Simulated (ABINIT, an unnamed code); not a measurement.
# Excitons of LaAlH6 (R-3m): kernels and approximations, part 2 of 3

Wanted: excitons and ε₂ of LaAlH6 (R-3m), with cost.

ABINIT 10.8.3.22 (patched build) and the unnamed code; PBEsol and many-body steps on it, plane waves. Known limits of the many-body steps: not at the basis limit; f levels unsure; no spin-orbit coupling; coarse k mesh; bindings not settled in the k mesh.

So far. Step 4 (Self-energy, 2×2×2 mesh, 47 bands, screening to 98 eV): The gap on the mesh goes from 2.30 eV to 3.30 eV, a correction of +1.00 eV. Step 5 (Excitons): The lowest state lies at 3.468 eV, 0.569 eV under the direct gap.

### 6. Triplet (no exchange term)

Level of this step: Bethe-Salpeter equation on PBEsol with a scissors shift, plane waves, norm-conserving pseudopotentials (ABINIT).

Input file run.abi:

```
acell 3*1.0 Angstrom
rprim 
  3.258000458606 1.881007441796 2.097130288200
  -3.258000458606 1.881007441796 2.097130288200
  -0.000000000000 -3.762014883593 2.097130288200
ntypat 3
znucl 57 13 1
natom 8
typat 1 2 3 3 3 3 3 3
xred 
  0.500000000000 0.500000000000 0.500000000000
  0.000000000000 0.000000000000 0.000000000000
  0.939950120000 0.291822870000 0.291822870000
  0.291822870000 0.939950120000 0.291822870000
  0.291822870000 0.291822870000 0.939950120000
  0.060049880000 0.708177130000 0.708177130000
  0.708177130000 0.060049880000 0.708177130000
  0.708177130000 0.708177130000 0.060049880000
pp_dirpath "pseudos"
pseudos "La.upf, Al.upf, H.upf"
ecut 50
ngkpt 2 2 2
nshiftk 1
shiftk 0 0 0
kptopt 1
chksymbreak 0
istwfk *1
occopt 1
irdwfk 1
optdriver 99
bs_calctype 1
mbpt_sciss 0.999 eV
bs_loband 6
nband 20
bs_exchange_term 0
bs_coulomb_term 11
bs_coupling 0
bs_algorithm 1
bs_freq_mesh 0 8 0.05 eV
zcut 0.15 eV
ecuteps 3.6
ecutwfn 25
inclvkb 2
irdscr 1
indata_prefix "in"
outdata_prefix "out"
tmpdata_prefix "tmp"
```

Started as:

```
$ abinit run.abi > log
```

Numbers of over 12 decimals in the logs are rounded to 6 here.

The log of the run:

```text
.Version 10.8.3.22 of ABINIT. v10.8.2 released Aug 2026.

 Symmetries : space group R-3 m (#166); Bravais hR (rhombohedral)
[... echo of the input left out ...]
== DATASET  1 ==================================================================
-   mpi_nproc: 1, omp_nthreads: -1 (-1 if OMP is not activated)

--- !DatasetInfo
iteration_state: {dtset: 1, }
dimensions: {natom: 8, nkpt: 4, mband: 20, nsppol: 1, nspinor: 1, nspden: 1, mpw: 3122, }
cutoff_energies: {ecut:  25.0, pawecutdg:  -1.0, }
electrons: {nelect:   2.00000000E+01, charge:   0.00000000E+00, occopt:   1.00000000E+00, tsmear:   1.00000000E-02, }

 Exciton: Calculation of dielectric properties by solving the Bethe-Salpeter equation
 in frequency domain and reciprocal space on a transitions basis set.
 Based on a program developed by L. Reining, V. Olevano, F. Sottile,
 S. Albrecht, and G. Onida. Incorporated in ABINIT by M. Giantomassi.

.Using double precision arithmetic ; gwpc =  8

[... cell and pseudopotentials left out ...]
--------------------------------------------------------------------------------

 ==== K-mesh for the wavefunctions ====
 Number of points in the irreducible wedge :     4
[... list of points left out ...]
 Together with 12 symmetry operations and time-reversal symmetry
 yields     8 points in the full Brillouin Zone.

 ==== Q-mesh for the screening function ====
 Number of points in the irreducible wedge :     4
[... list of points left out ...]
 Together with 12 symmetry operations and time-reversal symmetry
 yields     8 points in the full Brillouin Zone.

 vcoul_init : cutoff-mode = AUXILIARY_FUNCTION
 q-points for optical limit:   1
     1)      0.000010    0.000020    0.000030
 setmesh: FFT mesh size selected  =    25x   25x   25
          total number of points  =        15625

[...]
average of density, n =  0.038430
 r_s =    1.8383
 omega_plasma =   18.9100 [eV]

. Writing resonant excitonic Hamiltonian on file out_BSR; file size=   0.00 [Gb].
 Direct diagonalization of the resonant excitonic Hamiltonian, Matrix size= 400
. Using LAPACK sequential version.
 Excitonic eigenvalues in eV up to n=   32
   3.43460   3.49622   3.49627   3.50798   3.50800   3.56505   3.65038   3.65039
   3.65807   3.72498   3.80445   3.80447   3.83989   3.89704   3.90898   3.90900
   3.94530   3.94531   3.95677   3.95677   4.01890   4.04500   4.04546   4.04642
   4.04682   4.07170   4.07212   4.16597   4.16598   4.17260   4.18084   4.18084

 First excitonic eigenvalue=    3.43 [eV]
 Last  excitonic eigenvalue=   10.66 [eV]

 GW  direct gap       4.04  0.00 [eV]
 EXC direct gap       3.43  0.00 [eV]
 EXC binding energy   0.60  0.00 [eV]

 Excitonic eigenvalues up to the GW energy gap [eV]
  1 (  3.43  0.00)
  2 (  3.50  0.00)
  3 (  3.50  0.00)
[...]
20 (  3.96  0.00)
 21 (  4.02  0.00)

 Macroscopic dielectric function:
 omega [eV] <KS_RPA_nlf>  <GW_RPA_nlf>  <BSE>
   0.0000   6.5820   0.0000   5.5007   0.0000   6.5283   0.0000
   0.0500   6.5828   0.0052   5.5011   0.0026   6.5291   0.0048
   0.1000   6.5854   0.0103   5.5024   0.0052   6.5315   0.0097
[...]
0.4000   6.6373   0.0422   5.5284   0.0210   6.5800   0.0394
   0.4500   6.6522   0.0478   5.5358   0.0237   6.5939   0.0445

 Writing KS-RPA macroscopic dielectric function without local fields to file: out_RPA_NLF_MDF
 Writing GW-RPA macroscopic dielectric function without local fields to file: out_GW_NLF_MDF
 Writing EXC Macroscopic dielectric function to file: out_EXC_MDF

== END DATASET(S) ==============================================================
================================================================================

 -outvars: echo values of variables after computation  --------
           etotal      0.0000000000E+00
            nband          20
             nkpt           4
          spgroup         166
 [... the other variables as echoed above ...]

 Calculation completed.
```

On 1 MPI rank of Arm Neoverse V1, shared host.

The lowest triplet lies at 3.435 eV; without spin-orbit coupling triplets are dark, so no spectrum is read.

### 7. Beyond Tamm-Dancoff

Edit run.abi of step 6 so:

```diff
@@ -34,5 +34,5 @@
 nband 20
-bs_exchange_term 0
+bs_exchange_term 1
 bs_coulomb_term 11
-bs_coupling 0
+bs_coupling 1
 bs_algorithm 1
```

Started as:

```
$ abinit run.abi > log
```

The log of the run:

```text
.Version 10.8.3.22 of ABINIT. v10.8.2 released Aug 2026.

 Symmetries : space group R-3 m (#166); Bravais hR (rhombohedral)
[... echo of the input left out ...]
== DATASET  1 ==================================================================
-   mpi_nproc: 1, omp_nthreads: -1 (-1 if OMP is not activated)

--- !DatasetInfo
iteration_state: {dtset: 1, }
dimensions: {natom: 8, nkpt: 4, mband: 20, nsppol: 1, nspinor: 1, nspden: 1, mpw: 3122, }
cutoff_energies: {ecut:  25.0, pawecutdg:  -1.0, }
electrons: {nelect:   2.00000000E+01, charge:   0.00000000E+00, occopt:   1.00000000E+00, tsmear:   1.00000000E-02, }

 Exciton: Calculation of dielectric properties by solving the Bethe-Salpeter equation
 in frequency domain and reciprocal space on a transitions basis set.
 Based on a program developed by L. Reining, V. Olevano, F. Sottile,
 S. Albrecht, and G. Onida. Incorporated in ABINIT by M. Giantomassi.

.Using double precision arithmetic ; gwpc =  8

[... cell and pseudopotentials left out ...]
--------------------------------------------------------------------------------

 ==== K-mesh for the wavefunctions ====
 Number of points in the irreducible wedge :     4
[... list of points left out ...]
 Together with 12 symmetry operations and time-reversal symmetry
 yields     8 points in the full Brillouin Zone.

 ==== Q-mesh for the screening function ====
 Number of points in the irreducible wedge :     4
[... list of points left out ...]
 Together with 12 symmetry operations and time-reversal symmetry
 yields     8 points in the full Brillouin Zone.

 vcoul_init : cutoff-mode = AUXILIARY_FUNCTION
 q-points for optical limit:   1
     1)      0.000010    0.000020    0.000030
 setmesh: FFT mesh size selected  =    25x   25x   25
          total number of points  =        15625

[...]
q = (  0.000000  0.000000  1.263431) [r.l.u.]
 q = (  0.979874 -0.979874 -0.000000) [r.l.u.]
 q = (  0.565730  0.565730 -1.131461) [r.l.u.]
 q = (  0.630731  0.630731  0.630731) [r.l.u.]
 Number of electrons calculated from density =   19.9981; Expected =   20.0000
 average of density, n =  0.038430
 r_s =    1.8383
 omega_plasma =   18.9100 [eV]

. Writing resonant excitonic Hamiltonian on file out_BSR; file size=   0.00 [Gb].
. Writing coupling excitonic Hamiltonian on file out_BSC; file size=   0.00 [Gb].
. Direct diagonalization of the full excitonic Hamiltonian, Matrix size= 800
. Using LAPACK sequential version to solve FHv = ev with H positive definite.
 First excitonic eigenvalue:    3.47 [eV].
 Last  excitonic eigenvalue:   10.66 [eV].

 GW  direct gap       4.04  0.00 [eV]
 EXC direct gap       3.47  0.00 [eV]
 EXC binding energy   0.57  0.00 [eV]

 Excitonic eigenvalues up to the GW energy gap [eV]
401 (  3.47  0.00)
402 (  3.57  0.00)
403 (  3.57  0.00)
[...]
420 (  3.98  0.00)
421 (  4.04  0.00)

 Macroscopic dielectric function:
 omega [eV] <KS_RPA_nlf>  <GW_RPA_nlf>  <BSE>
   0.0000   6.5820   0.0000   5.5007   0.0000   6.0134   0.0000
   0.0500   6.5828   0.0052   5.5011   0.0026   6.0141   0.0039
   0.1000   6.5854   0.0103   5.5024   0.0052   6.0160   0.0078
[...]
0.4000   6.6373   0.0422   5.5284   0.0210   6.0551   0.0317
   0.4500   6.6522   0.0478   5.5358   0.0237   6.0662   0.0358

 Writing KS-RPA macroscopic dielectric function without local fields to file: out_RPA_NLF_MDF
 Writing GW-RPA macroscopic dielectric function without local fields to file: out_GW_NLF_MDF
 Writing EXC Macroscopic dielectric function to file: out_EXC_MDF

== END DATASET(S) ==============================================================
================================================================================

 -outvars: echo values of variables after computation  --------
           etotal      0.0000000000E+00
            nband          20
             nkpt           4
          spgroup         166
 [... the other variables as echoed above ...]

 Calculation completed.
```

Numbers from this step:

```yaml
direct_gap_of_the_transition_levels: 4.037 eV
transitions_in_the_window: 400
lowest_state: 3.47 eV
binding_of_the_lowest_state_below_the_direct_gap: 0.5673 eV
coulomb_term_of_one_mesh_cell: 0.5942 eV
```

The binding is 0.95 times the screened Coulomb term of one mesh cell (0.59 eV), so it is not shown settled.

The lowest state lies at 3.470 eV, 0.567 eV under the direct gap.

The ε₂ has structure finer than the step of the table below, so its rows give means over 0.2 eV, whole bins alone (the curve runs from 0 to 7.95 eV). Peaks (eV: height): BSE 4.20: 30.4, 5.90: 6.62; no electron-hole interaction 4.70: 22.2, 5.10: 22.0, 6.40: 7.95; Kohn-Sham, no shift 3.70: 22.2, 4.10: 22.0, 5.40: 7.95.

Mean over the three Cartesian directions of q; broadening 0.15 eV; transition window only. Limits: finite bands, cutoff and mesh; f levels unsure; no spin-orbit coupling; coarse k mesh; exciton not shown settled in the k mesh. Table of ε₂ by photon energy; means over each step:

```
photon energy (eV)     BSE  no electron-hole interaction  Kohn-Sham, no shift
               0.2  0.0155                        0.0104               0.0206
               0.4  0.0315                        0.0209               0.0418
               0.6  0.0483                        0.0319               0.0646
               0.8  0.0666                        0.0436               0.0896
               1.0  0.0869                        0.0562                0.118
               1.2   0.110                        0.0701                0.152
               1.4   0.137                        0.0858                0.192
               1.6   0.170                         0.104                0.243
               1.8   0.210                         0.125                0.309
               2.0   0.260                         0.150                0.399
               2.2   0.327                         0.180                0.527
               2.4   0.418                         0.218                0.724
               2.6   0.548                         0.267                 1.05
               2.8   0.746                         0.331                 1.71
               3.0    1.08                         0.419                 3.32
               3.2    1.71                         0.546                 7.17
               3.4    3.26                         0.741                 16.6
               3.6    6.96                          1.07                 19.0
               3.8    16.4                          1.73                 20.1
               4.0    22.0                          3.35                 19.5
               4.2    27.6                          7.22                 16.7
               4.4    16.2                          16.6                 6.59
               4.6    13.3                          19.0                 3.34
               4.8    7.08                          20.1                 2.64
               5.0    3.47                          19.6                 3.46
               5.2    2.35                          16.6                 5.16
               5.4    2.32                          6.57                 7.66
               5.6    3.42                          3.34                 6.04
               5.8    5.41                          2.65                 3.49
               6.0    5.71                          3.47                 4.11
               6.2    4.23                          5.18                 4.12
               6.4    3.04                          7.66                 2.79
               6.6    3.42                          6.03                 3.36
               6.8    2.57                          3.50                 4.54
               7.0    2.69                          4.12                 2.52
               7.2    4.26                          4.12                 1.50
               7.4    2.80                          2.79                 1.36
               7.6    1.54                          3.38                 2.39
               7.8    1.28                          4.54                 2.97
```

### 8. RPA with local fields (no direct term)

Edit run.abi of step 7 so:

```diff
@@ -33,8 +33,8 @@
 bs_loband 6
-nband 20
+nband 24
 bs_exchange_term 1
-bs_coulomb_term 11
-bs_coupling 1
-bs_algorithm 1
-bs_freq_mesh 0 8 0.05 eV
+bs_coulomb_term 0
+bs_coupling 0
+bs_algorithm 2
+bs_freq_mesh 0 10 0.1 eV
 zcut 0.15 eV
@@ -44,2 +44,4 @@
 irdscr 1
+bs_haydock_niter 300
+bs_haydock_tol -0.02 0
 indata_prefix "in"
```

Started as:

```
$ abinit run.abi > log
```

The log of the run:

```text
.Version 10.8.3.22 of ABINIT. v10.8.2 released Aug 2026.

 Symmetries : space group R-3 m (#166); Bravais hR (rhombohedral)
[... echo of the input left out ...]
== DATASET  1 ==================================================================
-   mpi_nproc: 1, omp_nthreads: -1 (-1 if OMP is not activated)

--- !DatasetInfo
iteration_state: {dtset: 1, }
dimensions: {natom: 8, nkpt: 4, mband: 24, nsppol: 1, nspinor: 1, nspden: 1, mpw: 3122, }
cutoff_energies: {ecut:  25.0, pawecutdg:  -1.0, }
[...]
0.1000   8.0406   0.0112   6.7827   0.0058   6.4173   0.0048
   0.2000   8.0517   0.0225   6.7884   0.0115   6.4221   0.0096
[...]
0.8000   8.2842   0.0975   6.9062   0.0484   6.5203   0.0403
   0.9000   8.3536   0.1123   6.9406   0.0553   6.5489   0.0459

== END DATASET(S) ==============================================================
================================================================================

 -outvars: echo values of variables after computation  --------
           etotal      0.0000000000E+00
            nband          24
             nkpt           4
          spgroup         166
 [... the other variables as echoed above ...]

 Calculation completed.
```

Hardware: 1 MPI rank.

This step gave:

| Property | Result |
| --- | --- |
| direct gap of the transition levels | 4.037 eV |
| transitions in the window | 560 |

### 9. Dielectric constant by perturbation theory

This step: unnamed code; DFT, PBEsol, linear response to an electric field, plane waves, PAW.

The response to a uniform field gives ε∞, a yardstick for the screening that GW builds on its mesh.

Input file input.yaml:

```yaml
crystal:
  lattice:
    - [3.2580004586, 1.8810074418, 2.0971302882]
    - [-3.2580004586, 1.8810074418, 2.0971302882]
    - [0.0, -3.7620148836, 2.0971302882]
  atoms:
    - { symbol: La, position: [0.5, 0.5, 0.5] }
    - { symbol: Al, position: [0.0, 0.0, 0.0] }
    - { symbol: H, position: [0.93995012, 0.29182287, 0.29182287] }
    - { symbol: H, position: [0.29182287, 0.93995012, 0.29182287] }
    - { symbol: H, position: [0.29182287, 0.29182287, 0.93995012] }
    - { symbol: H, position: [0.06004988, 0.70817713, 0.70817713] }
    - { symbol: H, position: [0.70817713, 0.06004988, 0.70817713] }
    - { symbol: H, position: [0.70817713, 0.70817713, 0.06004988] }
kpoints:
  mp_grid: { grid: [6, 6, 6] }
hamiltonian:
  xc: pbesol
scf:
  occupations: { method: fixed }
dielectric: {}
```

Started as:

```
$ dft run input.yaml --threads 1 --pin off --max-ram 1382MiB --backend cpu --events-out ev --progress --plain --runs-dir out
```

The log of the run:

```text
Engine: dft, aarch64-unknown-linux-gnu
Pseudopotentials: kind: paw
Pseudopotential: La, paw, valence charge 11, recommended cutoff 420 eV (normal), La.paw
Pseudopotential: Al, paw, valence charge 3, recommended cutoff 420 eV (normal), Al.paw
Pseudopotential: H, paw, valence charge 1, recommended cutoff 420 eV (normal), H.paw
Functional definition: PBEsol
  exchange = pbesol_x
  correlation = pbesol_c
[...]
site 4:
[...]
site 5:
[...]
site 6:
[...]
0.08782   -0.05070   -1.13016
    site 7:
        -0.57921   -0.00000    0.00000
        -0.00000   -1.42447   -0.02526
         0.00000    0.10141   -1.13016
  Z* charge neutrality: 3.663e-3 e pre-enforcement
  solved inside a basis spanned on kpoints, on 6×6×6 k-points, its susceptibility summed on 10×10×10: ε∞ is read to err by 2.3e-2, Z* by 2.3e-2 e (field_mesh: kpoints solves on kpoints); Z* is corrected for what the basis lacks
[key lines of the parts left out:]
SCF converged after 8 iterations
Free energy (F): -6782.519949 eV
Fermi energy:    5.334035 eV
```

Run time: 66 s. Hardware: 1 thread; peak memory 0.61 GiB.

The field response gives a mean ε∞ of 6.44, which the model screening below takes as its input.

### 10. Model screening

This step: ABINIT 10.8.3.22 (patched build); Bethe-Salpeter equation on PBEsol with a scissors shift, plane waves, norm-conserving pseudopotentials.

Edit run.abi of step 8 so:

```diff
@@ -35,3 +35,3 @@
 bs_exchange_term 1
-bs_coulomb_term 0
+bs_coulomb_term 21
 bs_coupling 0
@@ -43,3 +43,4 @@
 inclvkb 2
-irdscr 1
+mdf_epsinf 6.44
+irdden 1
 bs_haydock_niter 300
```

Started as:

```
$ abinit run.abi > log
```

The log of the run:

```text
.Version 10.8.3.22 of ABINIT. v10.8.2 released Aug 2026.

 Symmetries : space group R-3 m (#166); Bravais hR (rhombohedral)
[... echo of the input left out ...]
== DATASET  1 ==================================================================
-   mpi_nproc: 1, omp_nthreads: -1 (-1 if OMP is not activated)

--- !DatasetInfo
iteration_state: {dtset: 1, }
dimensions: {natom: 8, nkpt: 4, mband: 24, nsppol: 1, nspinor: 1, nspden: 1, mpw: 3122, }
cutoff_energies: {ecut:  25.0, pawecutdg:  -1.0, }
[...]
0.1000   8.0406   0.0112   6.7827   0.0058   7.7380   0.0093
   0.2000   8.0517   0.0225   6.7884   0.0115   7.7473   0.0187
[...]
0.8000   8.2842   0.0975   6.9062   0.0484   7.9402   0.0803
   0.9000   8.3536   0.1123   6.9406   0.0553   7.9973   0.0921

== END DATASET(S) ==============================================================
================================================================================

 -outvars: echo values of variables after computation  --------
           etotal      0.0000000000E+00
            nband          24
             nkpt           4
          spgroup         166
 [... the other variables as echoed above ...]

 Calculation completed.
```

This step gave:

```
direct gap of the transition levels : 4.037 eV
transitions in the window           : 560
Coulomb term of one mesh cell       : 0.7464 eV
```

### 11. Empty states on the mesh, 4×4×4 mesh, 30 bands

This step: DFT, PBEsol, plane waves, norm-conserving pseudopotentials.

Edit run.abi of step 10 so:

```diff
@@ -21,28 +21,15 @@
 ecut 50
-ngkpt 2 2 2
+ngkpt 4 4 4
 nshiftk 1
-shiftk 0 0 0
-kptopt 1
+shiftk 0.11 0.21 0.31
+kptopt 3
 chksymbreak 0
+iscf -2
+irdden 1
 istwfk *1
-occopt 1
-irdwfk 1
-optdriver 99
-bs_calctype 1
-mbpt_sciss 0.999 eV
-bs_loband 6
-nband 24
-bs_exchange_term 1
-bs_coulomb_term 21
-bs_coupling 0
-bs_algorithm 2
-bs_freq_mesh 0 10 0.1 eV
-zcut 0.15 eV
-ecuteps 3.6
-ecutwfn 25
-inclvkb 2
-mdf_epsinf 6.44
-irdden 1
-bs_haydock_niter 300
-bs_haydock_tol -0.02 0
+nband 30
+nbdbuf 4
+tolwfr 1e-09
+nstep 60
+prtvol 0
 indata_prefix "in"
```

Started as:

```
$ abinit run.abi > log
```

The log of the run:

```text
.Version 10.8.3.22 of ABINIT. v10.8.2 released Aug 2026.

 Symmetries : space group R-3 m (#166); Bravais hR (rhombohedral)
[... echo of the input left out ...]
== DATASET  1 ==================================================================
-   mpi_nproc: 1, omp_nthreads: -1 (-1 if OMP is not activated)

--- !DatasetInfo
iteration_state: {dtset: 1, }
dimensions: {natom: 8, nkpt: 64, mband: 30, nsppol: 1, nspinor: 1, nspden: 1, mpw: 8810, }
cutoff_energies: {ecut:  50.0, pawecutdg:  -1.0, }
[...]
0.08673    0.08712    0.22618    0.26496    0.26839    0.26999    0.27006    0.27696
   0.27721    0.28184    0.28435    0.28694    0.37717    0.39991    0.40603    0.44503
   0.45555    0.50987    0.54584    0.55722    0.57508    0.58129
 prteigrs : prtvol=0 or 1, do not print more k-points.

== END DATASET(S) ==============================================================
================================================================================

 -outvars: echo values of variables after computation  --------
            nband          30
             nkpt          64
          spgroup         166
 [... the other variables as echoed above ...]

 Calculation completed.
```

This step gave:

* gap: 2.485 eV
* k of the valence top: -0.4725, 0.0525, 0.0775
* k of the conduction bottom: 0.0275, 0.0525, 0.0775
* least direct gap: 2.965 eV
* k points computed: 64
* lowest point of the top converged band, above the valence top: 9.338 eV

On this mesh the gap is 2.485 eV.

(Part 2 of 3 ends here.)

[Paths, hosts, dates, memory and timing lines, banners, echoed tables and standing remarks are left out of the program output.]

[Logs are printed without paths, hosts, clocks, repeated set-up lines and the standing remarks that a program may print on its own settings, such as how far it seeks lower states.]

[Runs of the session that timed out or met a known fault of the program may be left out.]

[Hosts, paths, dates, database ids (printed as entryN), source tags and the programs' standing remarks are cut or masked in the printed files.]

[G0W0 gaps are taken among the corrected bands and points alone; a level outside them can change the order at an edge.]

[Where the unnamed code stands beside ABINIT at settings called matched, ABINIT's density can come from a denser mesh and the files from another edition; pairs whose starting gaps differed by over 0.03 eV were left out, so agreement reads better than it is.]
